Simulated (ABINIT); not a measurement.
# LiTaO3 (R3c): G0W0 with ABINIT, start to end, part 3 of 3

How does a plane-wave GW calculation on LiTaO3 (R3c) run from the first input to the gap?

ABINIT 10.8.3; PBE and many-body steps on it, plane waves. Known limits of the many-body steps: not at the basis limit; screening head approximate; coarse k mesh.

So far. Step 3 (Bands along the symmetry lines): The gap is 3.815 eV, −0.020 eV from the run before at this level. Step 4 (Empty states on the mesh, 2×2×2 mesh, 186 bands): On this mesh the gap is 3.837 eV.

**5. Screening, 2×2×2 mesh, 170 bands, screening to 98 eV**

The RPA dielectric matrix is built and inverted for each q.

This step: RPA screening on PBE with spin-orbit coupling, plane waves, norm-conserving pseudopotentials.

The input, run.abi:

```
acell 3*1.0 Angstrom
rprim 
  2.576999999999 1.487831643701 4.594333333300
  -2.576999999999 1.487831643701 4.594333333300
  0.000000000000 -2.975663287402 4.594333333300
ntypat 3
znucl 3 73 8
natom 10
typat 1 1 2 2 3 3 3 3 3 3
xred 
  0.280800000000 0.280800000000 0.280800000000
  0.780800000000 0.780800000000 0.780800000000
  0.000900000000 0.000900000000 0.000900000000
  0.500900000000 0.500900000000 0.500900000000
  0.119270000000 0.363700000000 0.726430000000
  0.726430000000 0.119270000000 0.363700000000
  0.363700000000 0.726430000000 0.119270000000
  0.226430000000 0.863700000000 0.619270000000
  0.863700000000 0.619270000000 0.226430000000
  0.619270000000 0.226430000000 0.863700000000
pp_dirpath "pseudos"
pseudos "Li.upf, Ta.upf, O.upf"
ecut 36
nspinor 2
ngkpt 2 2 2
nshiftk 1
shiftk 0 0 0
kptopt 1
chksymbreak 0
istwfk *1
occopt 1
irdwfk 1
optdriver 3
nband 170
ecuteps 3.6
inclvkb 0
awtr 1
symchi 1
indata_prefix "in"
outdata_prefix "out"
tmpdata_prefix "tmp"
```

Started as:

```console
OMP_NUM_THREADS=1 mpirun -n 8 abinit run.abi > log
```

Numbers of over 12 decimals in the logs are rounded to 6 here.

The log of the run:

```text
.Version 10.8.3 of ABINIT. v10.8.2 released Aug 2026.

 Symmetries : space group R3 c (#161); Bravais hR (rhombohedral)
[... echo of the input left out ...]
== DATASET  1 ==================================================================
-   mpi_nproc: 8, omp_nthreads: 1 (-1 if OMP is not activated)

--- !DatasetInfo
iteration_state: {dtset: 1, }
dimensions: {natom: 10, nkpt: 4, mband: 170, nsppol: 1, nspinor: 2, nspden: 1, mpw: 7372, }
cutoff_energies: {ecut:  36.0, pawecutdg:  -1.0, }
electrons: {nelect:   6.80000000E+01, charge:   0.00000000E+00, occopt:   1.00000000E+00, tsmear:   1.00000000E-02, }

 SCREENING: Calculation of the susceptibility and dielectric matrices

 Based on a program developped by R.W. Godby, V. Olevano, G. Onida, and L. Reining.
 Incorporated in ABINIT by V. Olevano, G.-M. Rignanese, and M. Torrent.
.Using double precision arithmetic ; gwpc =  8

[... cell and pseudopotentials left out ...]
--------------------------------------------------------------------------------

 ==== K-mesh for the wavefunctions ====
 Number of points in the irreducible wedge :     4
[... list of points left out ...]
 Together with  6 symmetry operations and time-reversal symmetry
 yields     8 points in the full Brillouin Zone.

 ==== Q-mesh for the screening function ====
 Number of points in the irreducible wedge :     4
[... list of points left out ...]
 Together with  6 symmetry operations and time-reversal symmetry
 yields     8 points in the full Brillouin Zone.

 setmesh: FFT mesh size selected  =    40x   40x   40
          total number of points  =        64000

 vcoul_init : cutoff-mode = AUXILIARY_FUNCTION
 q-points for optical limit:   1
     1)      0.000010    0.000020    0.000030

- screening: taking advantage of time-reversal symmetry
- Maximum band index for partially occupied states nbvw = 68
- Remaining bands to be divided among processors   nbcw = 102
- Number of bands treated by each node ~12

 Number of electrons calculated from density =   68.0000; Expected =   68.0000
 average of density, n =  0.095339
 r_s =    1.3579
 omega_plasma =   29.7845 [eV]

 calculating chi0 at frequencies [eV] :
  1    0.000000E+00    0.000000E+00
  2    0.000000E+00    2.978453E+01

--------------------------------------------------------------------------------
  q-point number  1        q = ( 0.000000, 0.000000, 0.000000) [r.l.u.]
--------------------------------------------------------------------------------
[... chi0 elements left out ...]
 For q-point:  0.000010 0.000020 0.000030
  dielectric constant =   5.4941
  dielectric constant without local fields =   5.8860

  Average fulfillment of the sum rule on Im[epsilon] for q-point    1 :     37.32  [%]
[... wings left out ...]
  q-point number  2        q = ( 0.500000, 0.000000, 0.000000) [r.l.u.]
--------------------------------------------------------------------------------
[... chi0 elements left out ...]
  Average fulfillment of the sum rule on Im[epsilon] for q-point    2 :     46.85  [%]

 [... 2 further q-points ...]
```

It took 44 s on 8 MPI ranks of AMD EPYC 7R43, shared host; peak memory 6.2 GiB.

Numbers from this step:

- ε∞ with local fields, on this mesh, along the program's q direction: 5.494
- the same without local fields: 5.886
- plasma frequency: 29.78 eV
- plane waves in the screening matrix: 235

Local fields lower ε∞ by 7 %. On a Γ-centred mesh this coarse the value itself is usually too large, while a short band sum pulls it down.

**6. Self-energy, 2×2×2 mesh, 170 bands, screening to 98 eV**

The self-energy is evaluated for the states that the input lists, and the levels follow from it, in one-shot runs by the linearised quasiparticle equation.

This step: G0W0 on PBE with spin-orbit coupling, plane waves, norm-conserving pseudopotentials.

run.abi: that of step 5 with these lines changed.

```diff
@@ -32,8 +32,15 @@
 irdwfk 1
-optdriver 3
+optdriver 4
 nband 170
+gwcalctyp 0
+ecutsigx 36
+symsigma 0
+nkptgw 1
+kptgw 
+  0.0000000000 0.0000000000 0.0000000000
+bdgw 
+  65 72
 ecuteps 3.6
-inclvkb 0
-awtr 1
-symchi 1
+irdscr 1
+ppmodel 1
 indata_prefix "in"
```

The log of the run:

```text
.Version 10.8.3 of ABINIT. v10.8.2 released Aug 2026.

 Symmetries : space group R3 c (#161); Bravais hR (rhombohedral)
[... echo of the input left out ...]
== DATASET  1 ==================================================================
-   mpi_nproc: 8, omp_nthreads: 1 (-1 if OMP is not activated)

--- !DatasetInfo
iteration_state: {dtset: 1, }
dimensions: {natom: 10, nkpt: 4, mband: 170, nsppol: 1, nspinor: 2, nspden: 1, mpw: 7372, }
cutoff_energies: {ecut:  36.0, pawecutdg:  -1.0, }
electrons: {nelect:   6.80000000E+01, charge:   0.00000000E+00, occopt:   1.00000000E+00, tsmear:   1.00000000E-02, }

 SIGMA: Calculation of the GW corrections

 Based on a program developped by R.W. Godby, V. Olevano, G. Onida, and L. Reining.
 Incorporated in ABINIT by V. Olevano, G.-M. Rignanese, and M. Torrent.
.Using double precision arithmetic ; gwpc =  8

[... cell and pseudopotentials left out ...]
--------------------------------------------------------------------------------

 ==== K-mesh for the wavefunctions ====
 Number of points in the irreducible wedge :     4
[... list of points left out ...]
 Together with  6 symmetry operations and time-reversal symmetry
 yields     8 points in the full Brillouin Zone.

 ==== Q-mesh for screening function ====
 Number of points in the irreducible wedge :     4
[... list of points left out ...]
 Together with  6 symmetry operations and time-reversal symmetry
 yields     8 points in the full Brillouin Zone.

 vcoul_init : cutoff-mode = AUXILIARY_FUNCTION
 q-points for optical limit:   1
     1)      0.000010    0.000020    0.000030
 setmesh: FFT mesh size selected  =    60x   60x   60
          total number of points  =       216000

 Number of electrons calculated from density =   68.0000; Expected =   68.0000
 average of density, n =  0.095339
 r_s =    1.3579
 omega_plasma =   29.7845 [eV]

 === KS Band Gaps ===
  >>>> For spin  1
   Minimum direct gap =   3.8367 [eV], located at k-point      :   0.0000  0.0000  0.0000
   Fundamental gap    =   3.8367 [eV], Top of valence bands at :   0.0000  0.0000  0.0000
                                       Bottom of conduction at :   0.0000  0.0000  0.0000
 SIGMA fundamental parameters:
 PLASMON POLE MODEL  1
 number of plane-waves for SigmaX                 7325
 number of plane-waves for SigmaC and W            235
 number of plane-waves for wavefunctions          7325
 number of bands                                   170
 number of independent spin polarizations            1
 number of spinorial components                      2
 number of k-points in IBZ                           4
 number of q-points in IBZ                           4
 number of symmetry operations                       6
 number of k-points in BZ                            8
 number of q-points in BZ                            8
 number of frequencies for dSigma/dE                 9
 frequency step for dSigma/dE [eV]                0.25
 number of omega for Sigma on real axis              0
 max omega for Sigma on real axis  [eV]           0.00
 zcut for avoiding poles [eV]                     0.10

 EPSILON^-1 parameters (SCR file):
 dimension of the eps^-1 matrix on file            235
 dimension of the eps^-1 matrix used               235
 number of plane-waves for wavefunctions          7325
 number of bands                                   170
 number of q-points in IBZ                           4
 number of frequencies                               2
 number of real frequencies                          1
 number of imag frequencies                          1

 matrix elements of self-energy operator (all in [eV])

 Perturbative Calculation

--- !SelfEnergy_ee
iteration_state: {dtset: 1, }
kpoint     : [   0.000,    0.000,    0.000, ]
spin       : 1
KS_gap     :    3.837
QP_gap     :    5.692
Delta_QP_KS:    1.855
data: !SigmaeeData |
     Band     E0 <VxcDFT>   SigX SigC(E0)      Z dSigC/dE  Sig(E)    E-E0       E
       65   4.278 -19.918 -24.494   5.056   0.786  -0.273 -19.541   0.378   4.656
       66   4.278 -19.918 -24.494   5.056   0.786  -0.273 -19.541   0.378   4.656
       67   4.308 -19.981 -24.531   5.042   0.786  -0.272 -19.594   0.387   4.695
       68   4.308 -19.981 -24.531   5.042   0.786  -0.272 -19.594   0.387   4.695
       69   8.145 -15.897  -9.908  -3.308   0.836  -0.196 -13.655   2.242  10.387
       70   8.145 -15.897  -9.908  -3.308   0.836  -0.196 -13.655   2.243  10.387
       71   8.252 -15.802  -9.780  -3.332   0.836  -0.196 -13.552   2.250  10.502
       72   8.252 -15.802  -9.780  -3.332   0.836  -0.196 -13.552   2.250  10.502

== END DATASET(S) ==============================================================
================================================================================

 -outvars: echo values of variables after computation  --------
           etotal      0.0000000000E+00
            nband         170
             nkpt           4
          spgroup         161
 [... the other variables as echoed above ...]

 Calculation completed.
```

It took 28 s on 8 MPI ranks; peak memory 3.8 GiB; 3.6 min of CPU time.

This step gave:

```
G0W0 gap on the points computed              : 5.692 eV
starting gap on the mesh                     : 3.837 eV
k of the valence top                         : 0, 0, 0
k of the conduction bottom                   : 0, 0, 0
Z at the valence top                         : 0.786
Z at the conduction bottom                   : 0.836
least direct G0W0 gap on the computed points : 5.692 eV
```

The gap on the mesh goes from 3.84 eV to 5.69 eV, a correction of +1.86 eV.

Limits: finite bands, cutoff and mesh; screening head approximate; coarse k mesh. v1 is the top filled band, c1 the lowest empty one. The levels before and after the correction (eV, zero at the valence-band top of each column):

|  | conduction bottom | valence top |
| --- | --- | --- |
| Kohn-Sham | 3.84 | 0.00 |
| G0W0 | 5.69 | 0.00 |

|  | level | energy (eV) |
| --- | --- | --- |
| Kohn-Sham | Γ v4-v3 | -0.030 |
| Kohn-Sham | Γ v2-v1 | 0.000 |
| Kohn-Sham | Γ c1-c2 | 3.837 |
| Kohn-Sham | Γ c3-c4 | 3.944 |
| G0W0 | Γ v4-v3 | -0.039 |
| G0W0 | Γ v2-v1 | 0.000 |
| G0W0 | Γ c1-c2 | 5.692 |
| G0W0 | Γ c3-c4 | 5.807 |

**7. Where the time went**

Times are wall times on the hardware named with each run, good to a factor of about two.

| step | time | share | memory (GiB) |
| --- | --- | --- | --- |
| ground state | 5.4 min | 40 % | 1.4 |
| bands along the symmetry lines | 4.4 min | 33 % | 1.5 |
| empty states on the mesh | 2.4 min | 18 % | 0.56 |
| screening | 44 s | 5 % | 6.2 |
| self-energy | 28 s | 3 % | 3.8 |

**8. What came out**

* PBE gap: 3.81 eV, indirect (only 22 meV under the direct gap)
* G0W0 gap on the mesh: 5.69 eV
* G0W0 gap over the zone (rigid shift): 5.67 eV
* GW settings: 2×2×2 mesh, 170 bands, screening to 98 eV, Godby-Needs plasmon pole
* known limits: not at the basis limit; screening head approximate; coarse k mesh

What this shows: G0W0 moves the gap on the mesh from 3.84 eV to 5.69 eV (+1.86 eV), with Z of 0.79 and 0.84 at the edges. The mesh misses the band edges by 0.02 eV in all; a rigid shift gives 5.67 eV for the zone. Local fields lower the RPA ε∞ on this mesh from 5.89 to 5.49; a Γ-centred mesh this coarse tends to raise both, most where the direct gap is narrow, while a short band sum lowers them. Only 1 of the mesh's irreducible points was corrected, so a valley elsewhere could overtake. Bands and cutoff are finite, so the gap is not at the basis limit. The miss can reach some tenths of an eV and take either sign; the mesh is an error of its own. In the G0W0 run levels were corrected at 1 k point alone, so a gap called «on the mesh» is the least over those, and an edge elsewhere would be missed. The 2×2×2 mesh is coarse for this cell, which bears on the long-range parts of exchange and screening. The long-wavelength limit of the screening leaves out the non-local commutator, which shifts ε∞.

[Paths, hosts, dates, memory and timing lines, banners, echoed tables and standing remarks are left out of the program output.]

[Logs are printed without paths, hosts, clocks, repeated set-up lines and the standing remarks that a program may print on its own settings, such as how far it seeks lower states.]

[Runs of the session that timed out or met a known fault of the program may be left out.]

[Hosts, paths, dates, database ids (printed as entryN), source tags and the programs' standing remarks are cut or masked in the printed files.]

[G0W0 gaps are taken among the corrected bands and points alone; a level outside them can change the order at an edge.]

[Where the unnamed code stands beside ABINIT at settings called matched, ABINIT's density can come from a denser mesh and the files from another edition; pairs whose starting gaps differed by over 0.03 eV were left out, so agreement reads better than it is.]
